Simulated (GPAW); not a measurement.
**Cu K-edge XANES of Cu2Se (Fm-3m)**

What does one-electron theory with a core hole give for the Cu K edge of Cu2Se (Fm-3m)?

Main program and level: GPAW 26.7.0; X-ray absorption from dipole matrix elements to empty bands, plane-wave PAW LDA.

## Step 1: Set-up

The structure is cubic, space group Fm-3m (No. 225). The conventional cell has a = 5.802 Å, b = 5.802 Å, c = 5.802 Å, α = 90.00°, β = 90.00°, γ = 90.00°. Nearest to Se lie 8 Cu at 2.51 Å. Nearest to Cu lie 4 Se at 2.51 Å. Farther neighbours and most contacts between anions are not listed.

## Step 2: Ground state of the crystal

The ground state comes first: it tells whether the system has a gap, which decides how the excited electron is treated.

scf.py reads:

```python
import numpy as np
from ase import Atoms
from ase.parallel import parprint, paropen
from gpaw import GPAW, PW, FermiDirac, Mixer, MixerDif, setup_paths
from gpaw.test import gen
setup_paths.insert(0, '.')
gen('Cu', name='nch1s', xcname='LDA', corehole=(1, 0, 0), write_xml=True)
from gpaw.mpi import world
world.barrier()

atoms = Atoms('SeCu2',
    cell=[[0, 2.901009, 2.901009],
     [2.901009, 0, 2.901009],
     [2.901009, 2.901009, 0]],
    scaled_positions=[[0, 0, 0],
     [0.25, 0.25, 0.25],
     [0.75, 0.75, 0.75]],
    pbc=True)
atoms.calc = calc = GPAW(legacy_gpaw=True, mode=PW(430), xc='LDA', setups={1: 'nch1s'},
    kpts={'size': (7, 7, 7), 'gamma': True}, occupations=FermiDirac(0.05),
    charge=0, mixer=Mixer(0.1, 5, 50), maxiter=150,
    convergence={'density': 0.0001}, txt='scf.txt')
energy = atoms.get_potential_energy() + calc.get_reference_energy()
ef = calc.get_fermi_level()
out = dict(energy=energy, fermi=ef, forces=atoms.get_forces().tolist())
parprint(f'all-electron energy {energy:.4f} eV, Fermi level {ef:.4f} eV')
ev = np.array([[calc.get_eigenvalues(k, s) for k in range(len(calc.get_ibz_k_points()))] for s in range(calc.get_number_of_spins())])
out['homo'], out['lumo'], out['counts'] = ev[ev < ef].max(), ev[ev > ef].min(), sorted(set((ev < ef).sum((0, 2)).tolist()))
out['filled'] = (ev[:, 0] < ef).sum(1).tolist()
import json
with paropen('out.json', 'w') as f:
    json.dump(out, f)
```

On the command line:

```
$ OMP_NUM_THREADS=1 mpirun -n 4 gpaw python scf.py
```

Numbers of over 12 decimals in the logs are rounded to 6 here.

The log of the run:

```text
Input parameters:
  convergence: {density: 0.0001}
  kpts: {gamma: True,
         size: (7, 7, 7)}
  maxiter: 150
  mixer: {backend: pulay,
          beta: 0.1,
          method: separate,
          nmaxold: 5,
          weight: 50}
  mode: {ecut: 430.0,
         name: pw}
  occupations: {fixmagmom: False,
                name: fermi-dirac,
                width: 0.05}
  setups: {1: nch1s}

Initialize ...

[... PAW data sets ...]

Reference energy: -155919.367741  # eV

Spin-paired calculation

[... convergence settings ...]
Symmetries present (total): 24
  [... symmetry matrices ...]

343 k-points: 7 x 7 x 7 Monkhorst-Pack grid
20 k-points in the irreducible part of the Brillouin zone
       k-points in crystal coordinates                weights
   0:     0.00000000    0.00000000    0.00000000          1/343
   1:     0.14285714    0.14285714    0.00000000          6/343
   2:     0.14285714    0.14285714    0.14285714          8/343
   3:     0.28571429    0.14285714    0.14285714         12/343
   4:     0.28571429    0.28571429    0.00000000          6/343
   5:     0.28571429    0.28571429    0.14285714         24/343
   6:     0.28571429    0.28571429    0.28571429          8/343
   7:     0.42857143   -0.28571429   -0.28571429         12/343
   8:     0.42857143    0.28571429   -0.42857143         48/343
   9:     0.42857143    0.28571429   -0.28571429         24/343
          ...
  19:     0.42857143    0.42857143    0.42857143          8/343

Wave functions: Plane wave expansion
  Cutoff energy: 430.000 eV
  Number of coefficients (min, max): 965, 999
  Pulay-stress correction: 0.000000 eV/Ang^3 (de/decut=0.000000)
  Using FFTW library
  Wavefunction extrapolation:
    Improved wavefunction reuse through dual PAW basis

Occupation numbers: Fermi-Dirac:
  width: 0.0500  # eV

Eigensolver
   Davidson(niter=2)

Densities:
  Coarse grid: 20*20*20 grid
  Fine grid: 40*40*40 grid
  Total Charge: 0.000000

Density mixing:
  Method: separate
  Backend: pulay
  Linear mixing parameter: 0.1
  old densities: 5
  Width of damping distribution: 1.1
  Damping of long wavelength oscillations: 50

[... Hamiltonian set-up ...]
Number of atoms: 3
Number of atomic orbitals: 22
Number of bands in calculation: 21
Number of valence electrons: 28
Bands to converge: occupied

... initialized

Initializing position-dependent things.

Density initialized from atomic densities
Creating initial wave functions:
  21 bands from LCAO basis set

                     Cu

            Cu

       Se

Atomic positions and initial magnetic moments

Positions:
   0 Se     0.000000    0.000000    0.000000    ( 0.0000,  0.0000,  0.0000)
   1 Cu     1.450505    1.450505    1.450505    ( 0.0000,  0.0000,  0.0000)
   2 Cu     4.351514    4.351514    4.351514    ( 0.0000,  0.0000,  0.0000)

Unit cell:
           periodic     x           y           z      points  spacing
  1. axis:    yes    0.000000    2.901009    2.901009    20     0.1675
  2. axis:    yes    2.901009    0.000000    2.901009    20     0.1675
  3. axis:    yes    2.901009    2.901009    0.000000    20     0.1675

  Lengths:   4.102646   4.102646   4.102646
  Angles:   60.000000  60.000000  60.000000

Effective grid spacing dv^(1/3) = 0.1828

iter:   1   -14.163560
iter:   2   -13.480698   -1.47  -1.38
iter:   3   -13.201607   -1.20  -1.53
iter:   4   -13.230628   -1.94  -1.73
iter:   5   -13.167590   -2.48  -1.77
iter:   6   -13.171874   -1.99  -2.30
iter:   7   -13.155361   -3.22  -2.35
iter:   8   -13.153225   -3.39  -2.79
iter:   9   -13.153242c  -5.09  -3.55
iter:  10   -13.153299c  -5.35  -3.68
iter:  11   -13.153252c  -5.61  -3.83
iter:  12   -13.153255c  -7.46c -4.55c

Converged after 12 iterations.

Dipole moment: (0.000000, 0.000000, 0.000000) |e|*Ang

Energy contributions relative to reference atoms: (reference = -155919.367741)

Kinetic:         -5.069994
Potential:       +2.713476
External:        +0.000000
XC:             -10.916389
Entropy (-ST):   -0.004021
Local:           +0.121661
SIC:             +0.000000
--------------------------
Free energy:    -13.155265
Extrapolated:   -13.153255

Showing only first 2 kpts
 Kpt  Band  Eigenvalues  Occupancy
  0    12      7.15679    0.34894
  0    13      7.15679    0.34894
  0    14      7.15679    0.34894
  0    15     10.21505    0.00000

  1    12      6.55355    1.99995
  1    13      6.55355    1.99995
  1    14      7.95839    0.00000
  1    15      9.46583    0.00000

Fermi level: 7.07908

No gap
No difference between direct/indirect transitions

Forces in eV/Ang:
  0 Se    0.00000    0.00000   -0.00000
  1 Cu    0.00000   -0.00000   -0.00000
  2 Cu    0.00000   -0.00000   -0.00000
Scalar-relativistic atomic LDA calculation for Cu (Copper, Z=29)
Core hole in 1s state (1s occupation: 2.0)
600 radial gridpoints.
|------------------------------------------------|
|------------------------------------------------|
[... the atom generator's iteration count ...]

Energy contributions:
-------------------------
Kinetic:    +1675.285700
XC:           -64.895881
Potential:  -3262.312180
-------------------------
Total:      -1651.922361

state      eigenvalue         ekin         rmax
-----------------------------------------------
1s^2.0 :  -324.467727   418.664247        0.034
2s^2.0 :   -38.956231    78.634526        0.197
2p^6.0 :   -33.679353    76.825479        0.158
3s^2.0 :    -4.193271    17.288793        0.614
3p^6.0 :    -2.647366    15.189343        0.619
3d^10.0:    -0.195673     9.285239        0.600
4s^1.0 :    -0.178486     1.169252        2.257
4p^0.0 :    -0.028757     0.396770        3.504
-----------------------------------------------
(units: Bohr and Hartree)

Generating PAW setup
Kinetic energy of the core from tauc = 1596.294566
Cutoffs:
rc(s)=2.200
rc(p)=2.200
rc(d)=2.000
rc(vbar)=1.800
rc(comp)=2.000
rc(nct)=2.200

Kinetic energy of the core states: 1581.264061
Charge: 0.0
Core electrons: 18.0
Valence electrons: 11.0
Pseudo-core charge: 0.387458
Shape function alpha=2.500
Pseudo-electron charge 4.216968
state    eigenvalue         norm
--------------------------------
4s(1) :    -0.178486     1.057125
*s    :     0.821514
4p(0) :    -0.028757     1.001617
*p    :     0.971243
3d(10):    -0.195673     0.277238
*d    :     0.804327
--------------------------------

Diagonalizing with gridspacing h=0.050

state   all-electron     PAW
-------------------------------
4s:      -0.178486    -0.178572
4p:      -0.028757    -0.028678
3d:      -0.195673    -0.196155
*f:                    0.071609
-------------------------------
all-electron energy -155932.5210 eV, Fermi level 7.0791 eV
```

Wall time 8 s (4 MPI ranks of Arm Neoverse V1, shared host); peak memory 0.17 GiB.

The mesh shows no gap, so the system is treated as a metal and the core electron is put at the Fermi level (neutral cell).

## Step 3: Spectrum without a core hole, Cu atom 2

This cheap baseline ignores the attraction of the hole: it shows the absorber's empty states as they are in the ground state. The data set with a hole of occupation 0 only carries the core orbital.

The absorber has 4 Se at 2.51 Å (tetrahedral, site symmetry -43m).

xas.py reads:

```python
import numpy as np
from ase import Atoms
from ase.parallel import parprint, paropen
from gpaw import GPAW, PW, FermiDirac, Mixer, MixerDif, setup_paths
from gpaw.test import gen
setup_paths.insert(0, '.')
gen('Cu', name='nch1s', xcname='LDA', corehole=(1, 0, 0), write_xml=True)
from gpaw.mpi import world
world.barrier()

atoms = Atoms('SeCu2',
    cell=[[0, 2.901009, 2.901009],
     [2.901009, 0, 2.901009],
     [2.901009, 2.901009, 0]],
    scaled_positions=[[0, 0, 0],
     [0.25, 0.25, 0.25],
     [0.75, 0.75, 0.75]],
    pbc=True)
atoms.calc = calc = GPAW(legacy_gpaw=True, mode=PW(430), xc='LDA', setups={1: 'nch1s'},
    kpts={'size': (10, 10, 10), 'gamma': True}, occupations=FermiDirac(0.1),
    charge=0, mixer=Mixer(0.1, 5, 50), maxiter=150,
    convergence={'density': 0.0001}, txt='scf.txt')
energy = atoms.get_potential_energy() + calc.get_reference_energy()
ef = calc.get_fermi_level()
out = dict(energy=energy, fermi=ef, forces=atoms.get_forces().tolist())
parprint(f'all-electron energy {energy:.4f} eV, Fermi level {ef:.4f} eV')
ev = np.array([[calc.get_eigenvalues(k, s) for k in range(len(calc.get_ibz_k_points()))] for s in range(calc.get_number_of_spins())])
out['homo'], out['lumo'], out['counts'] = ev[ev < ef].max(), ev[ev > ef].min(), sorted(set((ev < ef).sum((0, 2)).tolist()))
out['filled'] = (ev[:, 0] < ef).sum(1).tolist()

from ase.units import Ha
from gpaw.xas import dipole_matrix_elements
nb = int(calc.get_number_of_electrons() / 2) + 32
top = nb
nscf = calc.fixed_density(kpts={'size': (6, 6, 6), 'gamma': True},
    convergence={'eigenstates': 1.0}, txt='nscf.txt')
nscf.diagonalize_full_hamiltonian(nbands=nb)
cell = atoms.cell.array
ops = [cell.T @ U.T @ np.linalg.inv(cell.T) for U in nscf.wfs.kd.symmetry.op_scc]
E = np.arange(-25, 34, 0.1)
fwhm = np.interp(E, [4, 25], [1.55, 3.5])
Y, X, zero, highest = 0, 0, 1e9, 1e9
for spin in range(nscf.get_number_of_spins()):
    wfs = nscf.wfs
    A = dipole_matrix_elements(wfs.setups[1])
    eps = np.zeros((wfs.kd.nibzkpts, nb))
    d = np.zeros((3, A.shape[1], wfs.kd.nibzkpts, nb), complex)
    for kpt in wfs.kpt_u:
        if kpt.s == spin and 1 in kpt.P_ani:
            eps[kpt.k] = kpt.eps_n * Ha
            d[:, :, kpt.k] = (kpt.weight * wfs.nspins / 2) ** 0.5 * np.inner(A, kpt.P_ani[1])
    world.sum(eps)
    world.sum(d)
    T = np.einsum('amkn,bmkn->abkn', d, d.conj()).real
    T = sum(np.einsum('ai,ijkn,bj->abkn', R, T, R) for R in ops) / len(ops)
    empty = eps > ef
    zero, highest = min(zero, eps[empty].min()), min(highest, eps[:, top - 1].min())
    lines = [(eps, T, empty)] if spin == 0 else lines + [(eps, T, empty)]
for eps, T, empty in lines:
    f = np.einsum('aakn->akn', T).reshape(3, -1)
    x = eps.ravel() - zero
    w = np.interp(x, E, fwhm) / 2.35482
    g = np.exp(-0.5 * ((E[:, None] - x) / w) ** 2) / (w * (2 * np.pi) ** 0.5)
    Y = Y + (f * empty.ravel()) @ g.T
    X = X + (f * ~empty.ravel()) @ g.T
out.update(E=E.round(2).tolist(), xas=Y.tolist(), xes=X.tolist(), zero=zero, valid=highest - zero, nk=len(eps), nb=nb)
for i in range(0, len(E), 10):
    parprint(f'{E[i]:7.2f}', *(f'{v:10.3e}' for v in Y[:, i]))
import json
with paropen('out.json', 'w') as f:
    json.dump(out, f)
```

On the command line:

```
$ OMP_NUM_THREADS=1 mpirun -n 4 gpaw python xas.py
```

The log of the run:

```text
Input parameters:
  convergence: {density: 0.0001}
  kpts: {gamma: True,
         size: (10, 10, 10)}
  maxiter: 150
  mixer: {backend: pulay,
          beta: 0.1,
          method: separate,
          nmaxold: 5,
          weight: 50}
  mode: {ecut: 430.0,
         name: pw}
  occupations: {fixmagmom: False,
                name: fermi-dirac,
                width: 0.1}
  setups: {1: nch1s}

Initialize ...

[...]
*d    :     0.804327
--------------------------------

Diagonalizing with gridspacing h=0.050

state   all-electron     PAW
-------------------------------
4s:      -0.178486    -0.178572
4p:      -0.028757    -0.028678
3d:      -0.195673    -0.196155
*f:                    0.071609
-------------------------------
all-electron energy -155932.5329 eV, Fermi level 7.1075 eV
[...]
32.00  1.838e-07  1.838e-07  1.838e-07
  33.00  1.548e-07  1.548e-07  1.548e-07
[key lines of the parts left out:]
Converged after 13 iterations.
Dipole moment: (0.000000, 0.000000, 0.000000) |e|*Ang
Free energy:    -13.170753
Fermi level: 7.10746
```

It took 21 s on 4 MPI ranks; peak memory 0.31 GiB; 84 s of CPU time.

The Cu K spectrum, Cu atom 2, no core hole (energy from the lowest empty level; intensity scaled to a mean of 1 over the first 20 eV):

| E (eV) | intensity |
| --- | --- |
| -2.0 | 0.00 |
| -1.4 | 0.00 |
| -0.8 | 0.01 |
| -0.2 | 0.04 |
| 0.4 | 0.12 |
| 1.0 | 0.25 |
| 1.6 | 0.35 |
| 2.2 | 0.44 |
| 2.8 | 0.60 |
| 3.4 | 0.79 |
| 4.0 | 0.96 |
| 4.6 | 0.98 |
| 5.2 | 0.87 |
| 5.8 | 0.76 |
| 6.4 | 0.81 |
| 7.0 | 0.95 |
| 7.6 | 0.99 |
| 8.2 | 0.98 |
| 8.8 | 1.06 |
| 9.4 | 1.19 |
| 10.0 | 1.28 |
| 10.6 | 1.33 |
| 11.2 | 1.41 |
| 11.8 | 1.50 |
| 12.4 | 1.56 |
| 13.0 | 1.61 |
| 13.6 | 1.68 |
| 14.2 | 1.69 |
| 14.8 | 1.57 |
| 15.4 | 1.35 |
| 16.0 | 1.11 |
| 16.6 | 0.92 |
| 17.2 | 0.81 |
| 17.8 | 0.75 |
| 18.4 | 0.74 |
| 19.0 | 0.76 |
| 19.6 | 0.81 |
| 20.2 | 0.88 |
| 20.8 | 0.94 |
| 21.4 | 0.97 |
| 22.0 | 0.96 |
| 22.6 | 0.93 |
| 23.2 | 0.91 |
| 23.8 | 0.94 |
| 24.4 | 1.00 |
| 25.0 | 1.07 |
| 25.6 | 1.13 |
| 26.2 | 1.15 |
| 26.8 | 1.13 |
| 27.4 | 1.07 |
| 28.0 | 1.00 |
| 28.6 | 0.97 |
| 29.2 | 0.99 |
| 29.8 | 1.05 |
| 30.4 | 1.11 |
| 31.0 | 1.13 |
| 31.6 | 1.10 |

Main maxima below 30 eV (height): 4.4 eV (0.99), 14.0 eV (1.70), 21.6 eV (0.97) and 26.2 eV (1.15). A K edge sees empty p states on the absorber.

The same matrix elements for filled bands give the Cu K emission of Cu atom 2 (ground-state approximation; energy from the lowest empty level, largest value 1):

| E (eV) | emission |
| --- | --- |
| -24.00 | 0.00 |
| -23.25 | 0.00 |
| -22.50 | 0.00 |
| -21.75 | 0.00 |
| -21.00 | 0.00 |
| -20.25 | 0.00 |
| -19.50 | 0.00 |
| -18.75 | 0.00 |
| -18.00 | 0.00 |
| -17.25 | 0.00 |
| -16.50 | 0.00 |
| -15.75 | 0.04 |
| -15.00 | 0.15 |
| -14.25 | 0.18 |
| -13.50 | 0.06 |
| -12.75 | 0.01 |
| -12.00 | 0.00 |
| -11.25 | 0.00 |
| -10.50 | 0.00 |
| -9.75 | 0.00 |
| -9.00 | 0.00 |
| -8.25 | 0.04 |
| -7.50 | 0.21 |
| -6.75 | 0.45 |
| -6.00 | 0.75 |
| -5.25 | 0.99 |
| -4.50 | 0.58 |
| -3.75 | 0.36 |
| -3.00 | 0.48 |
| -2.25 | 0.52 |
| -1.50 | 0.54 |
| -0.75 | 0.41 |
| 0.00 | 0.17 |
| 0.75 | 0.03 |
| 1.50 | 0.00 |
| 2.25 | 0.00 |
| 3.00 | 0.00 |

Emission maxima: -14.6 eV (0.19), -5.4 eV (1.00) and -1.6 eV (0.54).

## Step 4: Supercell without a hole, the energy reference

The photon energy needs a difference of total energies, so the cell and mesh of the coming hole run are first run without a hole.

Edit scf.py of step 2 so:

```diff
@@ -10,12 +10,27 @@
 
-atoms = Atoms('SeCu2',
-    cell=[[0, 2.901009, 2.901009],
-     [2.901009, 0, 2.901009],
-     [2.901009, 2.901009, 0]],
+atoms = Atoms('Se6Cu12',
+    cell=[[2.901009, 5.802018, 2.901009],
+     [5.802018, -2.901009, -2.901009],
+     [-2.901009, 5.802018, -2.901009]],
     scaled_positions=[[0, 0, 0],
-     [0.25, 0.25, 0.25],
-     [0.75, 0.75, 0.75]],
+     [0.5, 0.33333333, 0.16666667],
+     [0, 0.66666667, 0.33333333],
+     [0, 0.33333333, 0.66666667],
+     [0.5, 0.66666667, 0.83333333],
+     [0.5, 0, 0.5],
+     [0.375, 0, 0.875],
+     [0.875, 0.33333333, 0.04166667],
+     [0.375, 0.66666667, 0.20833333],
+     [0.375, 0.33333333, 0.54166667],
+     [0.875, 0.66666667, 0.70833333],
+     [0.875, 0, 0.375],
+     [0.125, 0, 0.625],
+     [0.625, 0.33333333, 0.79166667],
+     [0.125, 0.66666667, 0.95833333],
+     [0.125, 0.33333333, 0.29166667],
+     [0.625, 0.66666667, 0.45833333],
+     [0.625, 0, 0.125]],
     pbc=True)
-atoms.calc = calc = GPAW(legacy_gpaw=True, mode=PW(430), xc='LDA', setups={1: 'nch1s'},
-    kpts={'size': (7, 7, 7), 'gamma': True}, occupations=FermiDirac(0.05),
+atoms.calc = calc = GPAW(legacy_gpaw=True, mode=PW(430), xc='LDA', setups={6: 'nch1s'},
+    kpts={'size': (3, 3, 3), 'gamma': True}, occupations=FermiDirac(0.1),
     charge=0, mixer=Mixer(0.1, 5, 50), maxiter=150,
```

On the command line:

```
$ OMP_NUM_THREADS=1 mpirun -n 4 gpaw python scf.py
```

The log of the run:

```text
Input parameters:
  convergence: {density: 0.0001}
  kpts: {gamma: True,
         size: (3, 3, 3)}
  maxiter: 150
  mixer: {backend: pulay,
          beta: 0.1,
          method: separate,
          nmaxold: 5,
          weight: 50}
  mode: {ecut: 430.0,
         name: pw}
  occupations: {fixmagmom: False,
                name: fermi-dirac,
                width: 0.1}
  setups: {6: nch1s}

Initialize ...

[...]
*s    :     0.821514
4p(0) :    -0.028757     1.001617
*p    :     0.971243
3d(10):    -0.195673     0.277238
*d    :     0.804327
--------------------------------

Diagonalizing with gridspacing h=0.050

state   all-electron     PAW
-------------------------------
4s:      -0.178486    -0.178572
4p:      -0.028757    -0.028678
3d:      -0.195673    -0.196155
*f:                    0.071609
-------------------------------
all-electron energy -935595.1289 eV, Fermi level 7.0606 eV
[key lines of the parts left out:]
Converged after 15 iterations.
Dipole moment: (0.000000, -0.000000, 0.000000) |e|*Ang
Free energy:    -78.968950
Fermi level: 7.06062
```

Run time: 72 s. Hardware: 4 MPI ranks; peak memory 0.29 GiB; 4.8 min of CPU time.

Reference energy: -935595.129 eV with the cores included.

(Part 1 of 3 ends here.)

[Banner, clock and machine lines of the logs are left out without a mark of their own.]

[Logs are printed without paths, hosts, clocks, repeated set-up lines and the standing remarks that a program may print on its own settings, such as how far it seeks lower states.]

[Hosts, paths, dates, database ids (printed as entryN), source tags and the programs' standing remarks are cut or masked in the printed files.]

[Lists of maxima count a maximum above −3 eV only where it reaches 4 % of the highest in the window and stands out from its surroundings by 2 % of it (1.5 % where it reaches 55 %); shoulders and weaker maxima are passed over, and of the rest the first, up to two pre-edge ones and the few strongest are named.]
